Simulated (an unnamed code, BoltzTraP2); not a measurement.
## How the level of theory moves the band edges of BAs

Which level of theory is worth its cost for the band edges of BAs?

Method: DFT LDA, scalar-relativistic, plane waves, PAW, in the first sound run; inputs show where later runs differ, in the unnamed code.

**What experiment says.**

“Optical properties of cubic boron arsenide” (2019, arxiv:1911.04914) reports for BAs, zinc blende, by spectroscopic ellipsometry (CVT-grown opaque bulk crystals, 300 K): band gap (direct gap from square of absorption coefficient, average of two …) about 4.12 eV [Extrapolated from square of absorption coefficient from ellipsometry; average of two …].

## (1) Set-up

It takes space group F-43m (No. 216, cubic). The conventional cell has a = 4.777 Å, b = 4.777 Å, c = 4.777 Å, α = 90.00°, β = 90.00°, γ = 90.00°. Nearest to B lie 4 As at 2.07 Å. As has 4 B at 2.07 Å nearest. Farther neighbours are not listed.

As a file:

```cif
data_structure
_symmetry_space_group_name_H-M 'P 1'
_symmetry_Int_Tables_number 1
_cell_length_a 3.3778
_cell_length_b 3.3778
_cell_length_c 3.3778
_cell_angle_alpha 60.000
_cell_angle_beta 60.000
_cell_angle_gamma 60.000
_cell_volume 27.25
loop_
_atom_site_label
_atom_site_type_symbol
_atom_site_fract_x
_atom_site_fract_y
_atom_site_fract_z
_atom_site_occupancy
B1 B 0.00000 0.00000 0.00000 1
As2 As 0.75000 0.75000 0.75000 1
```

## (2) The cell as tabulated

The cell keeps its given size, so that the results do not carry the functional's error in volume. Symmetry or small forces leave the ions in place.

Input file input.yaml:

```yaml
crystal:
  lattice:
    - [0.0, 2.3885, 2.3885]
    - [2.3885, 0.0, 2.3885]
    - [2.3885, 2.3885, 0.0]
  atoms:
    - { symbol: B, position: [0.0, 0.0, 0.0] }
    - { symbol: As, position: [0.75, 0.75, 0.75] }
kpoints:
  mp_grid: { grid: [10, 10, 10] }
hamiltonian:
  xc: lda
scf:
  occupations: { method: gaussian, width: 0.02 }
output:
  forces: true
  stress: true
  eigenvalues: true
  populations: true
```

The run is started by

```sh
$ dft run input.yaml --threads 4 --pin off --max-ram 9216MiB --backend cpu --events-out ev --progress --plain --runs-dir out
```

Numbers of over 12 decimals in the logs are rounded to 6 here.

Output:

```text
Engine: dft, aarch64-unknown-linux-gnu
Pseudopotentials: kind: paw
Pseudopotential: B, paw, valence charge 3, recommended cutoff 420 eV (normal), B.paw
Pseudopotential: As, paw, valence charge 15, recommended cutoff 420 eV (normal), As.paw
Functional definition: SPW92
  exchange = slater_x
  correlation = pw_c
Crystal: 2 atoms, lattice volume = 27.252 Å³
Basis set: ecut = 420 eV, 531 PW (Γ)
[...]
k-point 1: bands = [... 5 lower, -4.3873, 9.4512, 10.5398, 10.5398, 14.2244, 14.4895, 14.4895, 16.3644]
  k-point 2: bands = [... 5 lower, -3.9050, 7.0942, 9.9673, 9.9673, 14.0121, 15.2045, 15.2045, 17.9550]
  k-point 46: bands = [... 5 lower, -0.2925, 2.8551, 5.4769, 5.7304, 15.3352, 15.6152, 18.6440, 18.6775]
--- Löwdin populations: 2 sites ---
  site symbol       q [e]
     0      B      3.5644
     1     As     14.3988
  spilling = 0.002042 (of n_electrons = 18.000000)
[key lines of the parts left out:]
SCF converged after 6 iterations
Free energy (F): -4923.519197 eV
Fermi energy:    11.405163 eV
P = ⅓ Tr σ = -3.9275 GPa (-39.275 kbar)
```

Run time: 0.74 s. Hardware: 4 threads of Arm Neoverse V1, shared host; peak memory 0.3 GiB.

Numbers from this step:

| Item | Value |
| --- | --- |
| free energy | -4923.5192 eV |
| pressure | -3.928 GPa |
| energy per atom | -2461.7596 eV |
| volume per atom | 13.63 Å³ |
| VBM k | 0, 0, 0 |
| CBM k | 0, 0.4, 0.4 |
| gap on the ground-state mesh | 1.129 eV |
| direct gap on the ground-state mesh | 3.253 eV |

At this level the gap is 1.13 eV on the k-mesh of the self-consistent run, which can miss the band edges.

## (3) Effective masses

Central differences along 13 directions give the curvature at each extremum. Two step lengths are used, which the caption names.

input.yaml, the sections that differ from step 2:

```yaml
scf:
  occupations: { method: gaussian, width: 0.01 }
  n_extra_bands: 8
output:
  eigenvalues: true
  eigenstates:
    kpoints:
      - [0.0, 0.400286844, 0.400286844]
      - [0.0, 0.403327977, 0.403327977]
      - [0.003041133, 0.400286844, 0.403327977]
      - [0.003041133, 0.403327977, 0.400286844]
      - [0.002150406, 0.40243725, 0.404587655]
      - [-0.002150406, 0.40243725, 0.400286844]
      - [0.002150406, 0.404587655, 0.40243725]
      - [-0.002150406, 0.400286844, 0.40243725]
      [... 98 more points cut here ...]
checkpoint:
  read: start.run
  write: ck
  compress: false
  write_wavefunctions: false
  write_every: 100000
# crystal, kpoints, hamiltonian: as in step 2
```

Output:

```text
[...]
Crystal: 2 atoms, lattice volume = 27.252 Å³
Basis set: ecut = 420 eV, 531 PW (Γ)
Bands: 17, of which v1, the nominal top of the filled ones, is band 9 counted from 1 (8 counted from 0)
Symmetry: 24 space group operations
[...]
k-points: 47 of 1000 (time reversal used)
[...]
--- Band table (eV; the first three rows and the last of 47) ---
  k-point 0: bands = [... 5 lower, -4.5508, 10.8406, 10.8406, 10.8406, 14.0938, 14.0938, 14.0938, 15.4874, ... 4 higher]
  k-point 1: bands = [... 5 lower, -4.3873, 9.4512, 10.5398, 10.5398, 14.2244, 14.4895, 14.4895, 16.3644, ... 4 higher]
  k-point 2: bands = [... 5 lower, -3.9050, 7.0942, 9.9673, 9.9673, 14.0121, 15.2045, 15.2045, 17.9550, ... 4 higher]
  k-point 46: bands = [... 5 lower, -0.2925, 2.8551, 5.4768, 5.7304, 15.3352, 15.6152, 18.6440, 18.6775, ... 4 higher]
[key lines of the parts left out:]
SCF converged after 2 iterations
Free energy (F): -4923.519197 eV
Fermi energy:    11.405250 eV
```

It took 1.4 s on 4 threads; peak memory 0.29 GiB; 4.7 s of CPU time.

This step gave:

```
gap                             : 1.129 eV
least direct gap at the extrema : 3.253 eV
```

Principal masses from central differences at 0.008 and 0.03 1/Å; none where several bands meet, where no mass tensor could be fitted or where the gap at the point is too small for a parabola. Band extrema:

```tsv
band	point	k1	k2	k3	valleys in the zone	degeneracy	E - E_VBM (eV)	direct gap there (eV)	m1 (m_e)	m2 (m_e)	m3 (m_e)	DOS mass of one valley (m_e)	conductivity mass (m_e)	non-parabolicity (1/eV)
conduction	Γ-X 0.80	0	0.4003	0.4003	6	1	1.129	4.974	0.214	0.214	1.11	0.371	0.293	-
valence	Γ	0	0	0	1	3	0	3.253	-	-	-	-	-	-
```

The refined gap is 1.129 eV, within a few meV of the value on the ground-state mesh. The valence top is threefold here, which spin–orbit coupling would split.

## (4) Ground state, PBE

This step: DFT PBE, scalar-relativistic, plane waves, PAW (unnamed code).

input.yaml, the sections that differ from step 3:

```yaml
hamiltonian:
  xc: pbe
scf:
  occupations: { method: gaussian, width: 0.01 }
output:
  forces: true
  stress: true
  eigenvalues: true
  populations: true
# crystal, kpoints: as in step 3
# checkpoint: removed
```

Output:

```text
[...]
Crystal: 2 atoms, lattice volume = 27.252 Å³
Basis set: ecut = 420 eV, 531 PW (Γ), exchange–correlation on 48×48×48 points (8 copies of the dense FFT grid, shifted against one another)
Bands: 13, of which v1, the nominal top of the filled ones, is band 9 counted from 1 (8 counted from 0)
Symmetry: 24 space group operations
[...]
k-points: 47 of 1000 (time reversal used)
[...]
k-point 1: bands = [... 5 lower, -4.1133, 9.7311, 10.8247, 10.8247, 14.5513, 14.8042, 14.8042, 16.6770]
  k-point 2: bands = [... 5 lower, -3.6289, 7.3682, 10.2508, 10.2508, 14.3338, 15.5229, 15.5229, 18.3088]
  k-point 46: bands = [... 5 lower, 0.0472, 3.0160, 5.7739, 6.0280, 15.6618, 15.9932, 18.9577, 19.0721]
--- Löwdin populations: 2 sites ---
  site symbol       q [e]
     0      B      3.5943
     1     As     14.3678
  spilling = 0.002105 (of n_electrons = 18.000000)
[key lines of the parts left out:]
SCF converged after 6 iterations
Free energy (F): -5012.100282 eV
Fermi energy:    11.717844 eV
P = ⅓ Tr σ = 2.7690 GPa (27.690 kbar)
```

It took 0.73 s on 4 threads; peak memory 0.31 GiB.

This step gave:

```
free energy                         : -5012.1003 eV
pressure                            : 2.769 GPa
energy per atom                     : -2506.0501 eV
gap on the ground-state mesh        : 1.184 eV
direct gap on the ground-state mesh : 3.281 eV
```

Against step 2 (now PBE and smearing width 0.01 eV), the gap on the ground-state mesh goes from 1.13 to 1.18 eV.

## (5) Effective masses, PBE

input.yaml, the sections that differ from step 4:

```yaml
scf:
  occupations: { method: gaussian, width: 0.01 }
  n_extra_bands: 8
output:
  eigenvalues: true
  eigenstates:
    kpoints:
      - [0.0, 0.399033025, 0.399033025]
      - [0.0, 0.402074158, 0.402074158]
      - [0.003041133, 0.399033025, 0.402074158]
      - [0.003041133, 0.402074158, 0.399033025]
      - [0.002150406, 0.401183431, 0.403333836]
      - [-0.002150406, 0.401183431, 0.399033025]
      - [0.002150406, 0.403333836, 0.401183431]
      - [-0.002150406, 0.399033025, 0.401183431]
      [... 98 more points cut here ...]
checkpoint:
  read: start.run
  write: ck
  compress: false
  write_wavefunctions: false
  write_every: 100000
# crystal, kpoints, hamiltonian: as in step 4
```

Output:

```text
Warning: checkpoint.read: basis.xc_grid differs: saved 2, current 1 (points along each axis for each point of the dense box; where the key is left out runs that use forces, runs that use the stress, dielectric runs by a finite field, finite-displacement phonons, runs of phonons.displacement_patterns under a GGA or a meta-GGA, phonons by method: dfpt, dielectric runs by the response, runs on support functions, runs on [...]
[...]
--- Band table (eV; the first three rows and the last of 47) ---
  k-point 0: bands = [... 5 lower, -4.2776, 11.1258, 11.1258, 11.1258, 14.4068, 14.4068, 14.4068, 15.7993, ... 4 higher]
  k-point 1: bands = [... 5 lower, -4.1133, 9.7311, 10.8247, 10.8247, 14.5513, 14.8042, 14.8042, 16.6770, ... 4 higher]
  k-point 2: bands = [... 5 lower, -3.6289, 7.3682, 10.2508, 10.2508, 14.3338, 15.5229, 15.5229, 18.3088, ... 4 higher]
  k-point 46: bands = [... 5 lower, 0.0473, 3.0160, 5.7739, 6.0280, 15.6618, 15.9932, 18.9577, 19.0721, ... 4 higher]
[key lines of the parts left out:]
SCF converged after 2 iterations
Free energy (F): -5012.100282 eV
Fermi energy:    11.717845 eV
```

It took 1.4 s on 4 threads; peak memory 0.29 GiB; 4.7 s of CPU time.

This step gave:

- gap: 1.184 eV
- least direct gap at the extrema: 3.281 eV

Principal masses from central differences at 0.008 and 0.03 1/Å; none where several bands meet, where no mass tensor could be fitted or where the gap at the point is too small for a parabola. Band extrema:

```tsv
band	point	k1	k2	k3	valleys in the zone	degeneracy	E - E_VBM (eV)	direct gap there (eV)	m1 (m_e)	m2 (m_e)	m3 (m_e)	DOS mass of one valley (m_e)	conductivity mass (m_e)	non-parabolicity (1/eV)
conduction	Γ-X 0.80	0	0.399	0.399	6	1	1.184	5.029	0.215	0.215	1.1	0.37	0.294	-
valence	Γ	0	0	0	1	3	0	3.281	-	-	-	-	-	-
```

The gap goes from 1.13 eV at the first level to 1.18 eV.

## (6) Self-consistent run, PBEsol

The same cell under PBEsol, so that only the level of theory changes.

This step: DFT PBEsol, scalar-relativistic, plane waves, PAW (unnamed code).

input.yaml, the sections that differ from step 5:

```yaml
hamiltonian:
  xc: pbesol
scf:
  occupations: { method: gaussian, width: 0.01 }
output:
  forces: true
  stress: true
  eigenvalues: true
  populations: true
# crystal, kpoints: as in step 5
# checkpoint: removed
```

Output:

```text
[...]
Crystal: 2 atoms, lattice volume = 27.252 Å³
Basis set: ecut = 420 eV, 531 PW (Γ), exchange–correlation on 48×48×48 points (8 copies of the dense FFT grid, shifted against one another)
Bands: 13, of which v1, the nominal top of the filled ones, is band 9 counted from 1 (8 counted from 0)
Symmetry: 24 space group operations
[...]
k-points: 47 of 1000 (time reversal used)
[...]
k-point 1: bands = [... 5 lower, -4.2375, 9.6298, 10.7306, 10.7306, 14.4191, 14.6786, 14.6786, 16.5698]
  k-point 2: bands = [... 5 lower, -3.7520, 7.2564, 10.1539, 10.1539, 14.1982, 15.3976, 15.3976, 18.1789]
  k-point 46: bands = [... 5 lower, -0.0726, 2.9394, 5.6311, 5.8860, 15.4967, 15.8202, 18.8279, 18.8915]
--- Löwdin populations: 2 sites ---
  site symbol       q [e]
     0      B      3.5776
     1     As     14.3861
  spilling = 0.002013 (of n_electrons = 18.000000)
[key lines of the parts left out:]
SCF converged after 6 iterations
Free energy (F): -4965.767033 eV
Fermi energy:    11.577085 eV
P = ⅓ Tr σ = -0.7971 GPa (-7.971 kbar)
```

The job ended after 0.74 s (4 threads; peak memory 0.31 GiB; 2.3 s of CPU time).

Numbers from this step:

```
free energy                         : -4965.7670 eV
pressure                            : -0.7971 GPa
energy per atom                     : -2482.8835 eV
gap on the ground-state mesh        : 1.085 eV
direct gap on the ground-state mesh : 3.244 eV
```

Against step 4 (now PBEsol), the gap on the ground-state mesh goes from 1.18 to 1.09 eV and the direct gap on the ground-state mesh goes from 3.28 eV to 3.24 eV.

## (7) Curvature at the band edges, PBEsol

input.yaml, the sections that differ from step 6:

```yaml
scf:
  occupations: { method: gaussian, width: 0.01 }
  n_extra_bands: 8
output:
  eigenvalues: true
  eigenstates:
    kpoints:
      - [0.0, 0.401218405, 0.401218405]
      - [0.0, 0.404259537, 0.404259537]
      - [0.003041133, 0.401218405, 0.404259537]
      - [0.003041133, 0.404259537, 0.401218405]
      - [0.002150406, 0.40336881, 0.405519216]
      - [-0.002150406, 0.40336881, 0.401218405]
      - [0.002150406, 0.405519216, 0.40336881]
      - [-0.002150406, 0.401218405, 0.40336881]
      [... 98 more points cut here ...]
checkpoint:
  read: start.run
  write: ck
  compress: false
  write_wavefunctions: false
  write_every: 100000
# crystal, kpoints, hamiltonian: as in step 6
```

Output:

```text
[...]
Crystal: 2 atoms, lattice volume = 27.252 Å³
Basis set: ecut = 420 eV, 531 PW (Γ)
Bands: 17, of which v1, the nominal top of the filled ones, is band 9 counted from 1 (8 counted from 0)
Symmetry: 24 space group operations
[...]
k-points: 47 of 1000 (time reversal used)
[...]
--- Band table (eV; the first three rows and the last of 47) ---
  k-point 0: bands = [... 5 lower, -4.4021, 11.0346, 11.0346, 11.0346, 14.2783, 14.2783, 14.2783, 15.6934, ... 4 higher]
  k-point 1: bands = [... 5 lower, -4.2375, 9.6298, 10.7306, 10.7306, 14.4191, 14.6786, 14.6786, 16.5698, ... 4 higher]
  k-point 2: bands = [... 5 lower, -3.7520, 7.2564, 10.1539, 10.1539, 14.1982, 15.3976, 15.3976, 18.1789, ... 4 higher]
  k-point 46: bands = [... 5 lower, -0.0726, 2.9394, 5.6311, 5.8860, 15.4967, 15.8201, 18.8279, 18.8915, ... 4 higher]
[key lines of the parts left out:]
SCF converged after 2 iterations
Free energy (F): -4965.767034 eV
Fermi energy:    11.577081 eV
```

The job ended after 1.4 s (4 threads; peak memory 0.3 GiB; 4.8 s of CPU time).

This step gave:

```yaml
gap: 1.085 eV
least_direct_gap_at_the_extrema: 3.244 eV
```

Principal masses from central differences at 0.008 and 0.03 1/Å; none where several bands meet, where no mass tensor could be fitted or where the gap at the point is too small for a parabola. Band extrema:

```tsv
band	point	k1	k2	k3	valleys in the zone	degeneracy	E - E_VBM (eV)	direct gap there (eV)	m1 (m_e)	m2 (m_e)	m3 (m_e)	DOS mass of one valley (m_e)	conductivity mass (m_e)	non-parabolicity (1/eV)
conduction	Γ-X 0.80	0	0.4012	0.4012	6	1	1.085	4.961	0.212	0.212	1.09	0.366	0.29	-
valence	Γ	0	0	0	1	3	0	3.244	-	-	-	-	-	-
```

The gap goes from 1.13 eV at the first level to 1.08 eV.

## (8) Ground state, r2SCAN

The same cell under r2SCAN, with the cutoff that its files recommend.

This step: DFT r2SCAN, scalar-relativistic, plane waves, PAW (unnamed code).

input.yaml, the sections that differ from step 7:

```yaml
hamiltonian:
  xc: r2scan
scf:
  occupations: { method: gaussian, width: 0.01 }
output:
  forces: true
  stress: true
  eigenvalues: true
  populations: true
# crystal, kpoints: as in step 7
# checkpoint: removed
```

Output:

```text
[...]
Crystal: 2 atoms, lattice volume = 27.252 Å³
Basis set: ecut = 500 eV, 701 PW (Γ), exchange–correlation on 100×100×100 points (64 copies of the dense FFT grid, shifted against one another)
Bands: 13, of which v1, the nominal top of the filled ones, is band 9 counted from 1 (8 counted from 0)
Symmetry: 24 space group operations
[...]
k-point 1: bands = [... 5 lower, -4.9537, 9.5653, 10.7156, 10.7156, 14.7138, 14.9054, 14.9054, 17.0404]
  k-point 2: bands = [... 5 lower, -4.4440, 7.0798, 10.1034, 10.1034, 14.5324, 15.6740, 15.6740, 18.7877]
  k-point 46: bands = [... 5 lower, -0.5138, 2.3767, 5.4302, 5.6923, 15.9261, 16.3025, 19.3294, 19.5050]
--- Löwdin populations: 2 sites ---
  site symbol       q [e]
     0      B      3.5768
     1     As     14.3821
  spilling = 0.002285 (of n_electrons = 18.000000)
[key lines of the parts left out:]
SCF converged after 6 iterations
Free energy (F): -5021.341475 eV
Fermi energy:    11.723161 eV
P = ⅓ Tr σ = 0.6110 GPa (6.110 kbar)
```

Wall time 1.6 s (4 threads); peak memory 0.38 GiB.

Numbers from this step:

```
free energy                         : -5021.3415 eV
pressure                            : 0.6110 GPa
energy per atom                     : -2510.6707 eV
gap on the ground-state mesh        : 1.370 eV
direct gap on the ground-state mesh : 3.442 eV
```

Against step 6 (now r2SCAN and cutoff 500 eV), the gap on the ground-state mesh goes from 1.09 to 1.37 eV and the direct gap on the ground-state mesh goes from 3.24 eV to 3.44 eV. The first move goes the expected way: in the generalised Kohn-Sham scheme the meta-GGA's τ-dependent potential widens gaps.

## (9) Curvature at the band edges, r2SCAN

input.yaml, the sections that differ from step 8:

```yaml
scf:
  occupations: { method: gaussian, width: 0.01 }
  n_extra_bands: 8
output:
  eigenvalues: true
  eigenstates:
    kpoints:
      - [0.0, 0.396974574, 0.396974574]
      - [0.0, 0.400015707, 0.400015707]
      - [0.003041133, 0.396974574, 0.400015707]
      - [0.003041133, 0.400015707, 0.396974574]
      - [0.002150406, 0.399124979, 0.401275385]
      - [-0.002150406, 0.399124979, 0.396974574]
      - [0.002150406, 0.401275385, 0.399124979]
      - [-0.002150406, 0.396974574, 0.399124979]
      [... 98 more points cut here ...]
checkpoint:
  read: start.run
  write: ck
  compress: false
  write_wavefunctions: false
  write_every: 100000
# crystal, kpoints, hamiltonian: as in step 8
```

Output:

```text
[...]
Crystal: 2 atoms, lattice volume = 27.252 Å³
Basis set: ecut = 500 eV, 701 PW (Γ), exchange–correlation on 100×100×100 points (64 copies of the dense FFT grid, shifted against one another)
Bands: 17, of which v1, the nominal top of the filled ones, is band 9 counted from 1 (8 counted from 0)
Symmetry: 24 space group operations
[...]
k-points: 47 of 1000 (time reversal used)
[...]
--- Band table (eV; the first three rows and the last of 47) ---
  k-point 0: bands = [... 5 lower, -5.1265, 11.0380, 11.0380, 11.0380, 14.4797, 14.4797, 14.4797, 16.1569, ... 4 higher]
  k-point 1: bands = [... 5 lower, -4.9537, 9.5653, 10.7156, 10.7156, 14.7138, 14.9054, 14.9054, 17.0405, ... 4 higher]
  k-point 2: bands = [... 5 lower, -4.4440, 7.0798, 10.1034, 10.1034, 14.5324, 15.6740, 15.6740, 18.7877, ... 4 higher]
  k-point 46: bands = [... 5 lower, -0.5139, 2.3768, 5.4302, 5.6923, 15.9261, 16.3025, 19.3294, 19.5050, ... 4 higher]
[key lines of the parts left out:]
SCF converged after 2 iterations
Free energy (F): -5021.341475 eV
Fermi energy:    11.723169 eV
```

Run time: 2.8 s. Hardware: 4 threads; peak memory 0.35 GiB; 10 s of CPU time.

This step gave:

| Quantity | Value |
| --- | --- |
| gap | 1.370 eV |
| least direct gap at the extrema | 3.442 eV |

Principal masses from central differences at 0.008 and 0.03 1/Å; none where several bands meet, where no mass tensor could be fitted or where the gap at the point is too small for a parabola. Band extrema:

```tsv
band	point	k1	k2	k3	valleys in the zone	degeneracy	E - E_VBM (eV)	direct gap there (eV)	m1 (m_e)	m2 (m_e)	m3 (m_e)	DOS mass of one valley (m_e)	conductivity mass (m_e)	non-parabolicity (1/eV)
conduction	Γ-X 0.79	0	0.397	0.397	6	1	1.37	5.431	0.208	0.208	1.07	0.359	0.284	-
valence	Γ	0	0	0	1	3	0	3.442	-	-	-	-	-	-
```

The gap goes from 1.13 eV at the first level to 1.37 eV.

(Part 1 of 2 ends here.)

[Launcher and loader lines and one remark on files are left out of these logs.]

[Logs are printed without paths, hosts, clocks, repeated set-up lines and the standing remarks that a program may print on its own settings, such as how far it seeks lower states.]

[Hosts, paths, dates, database ids (printed as entryN), source tags and the programs' standing remarks are cut or masked in the printed files.]
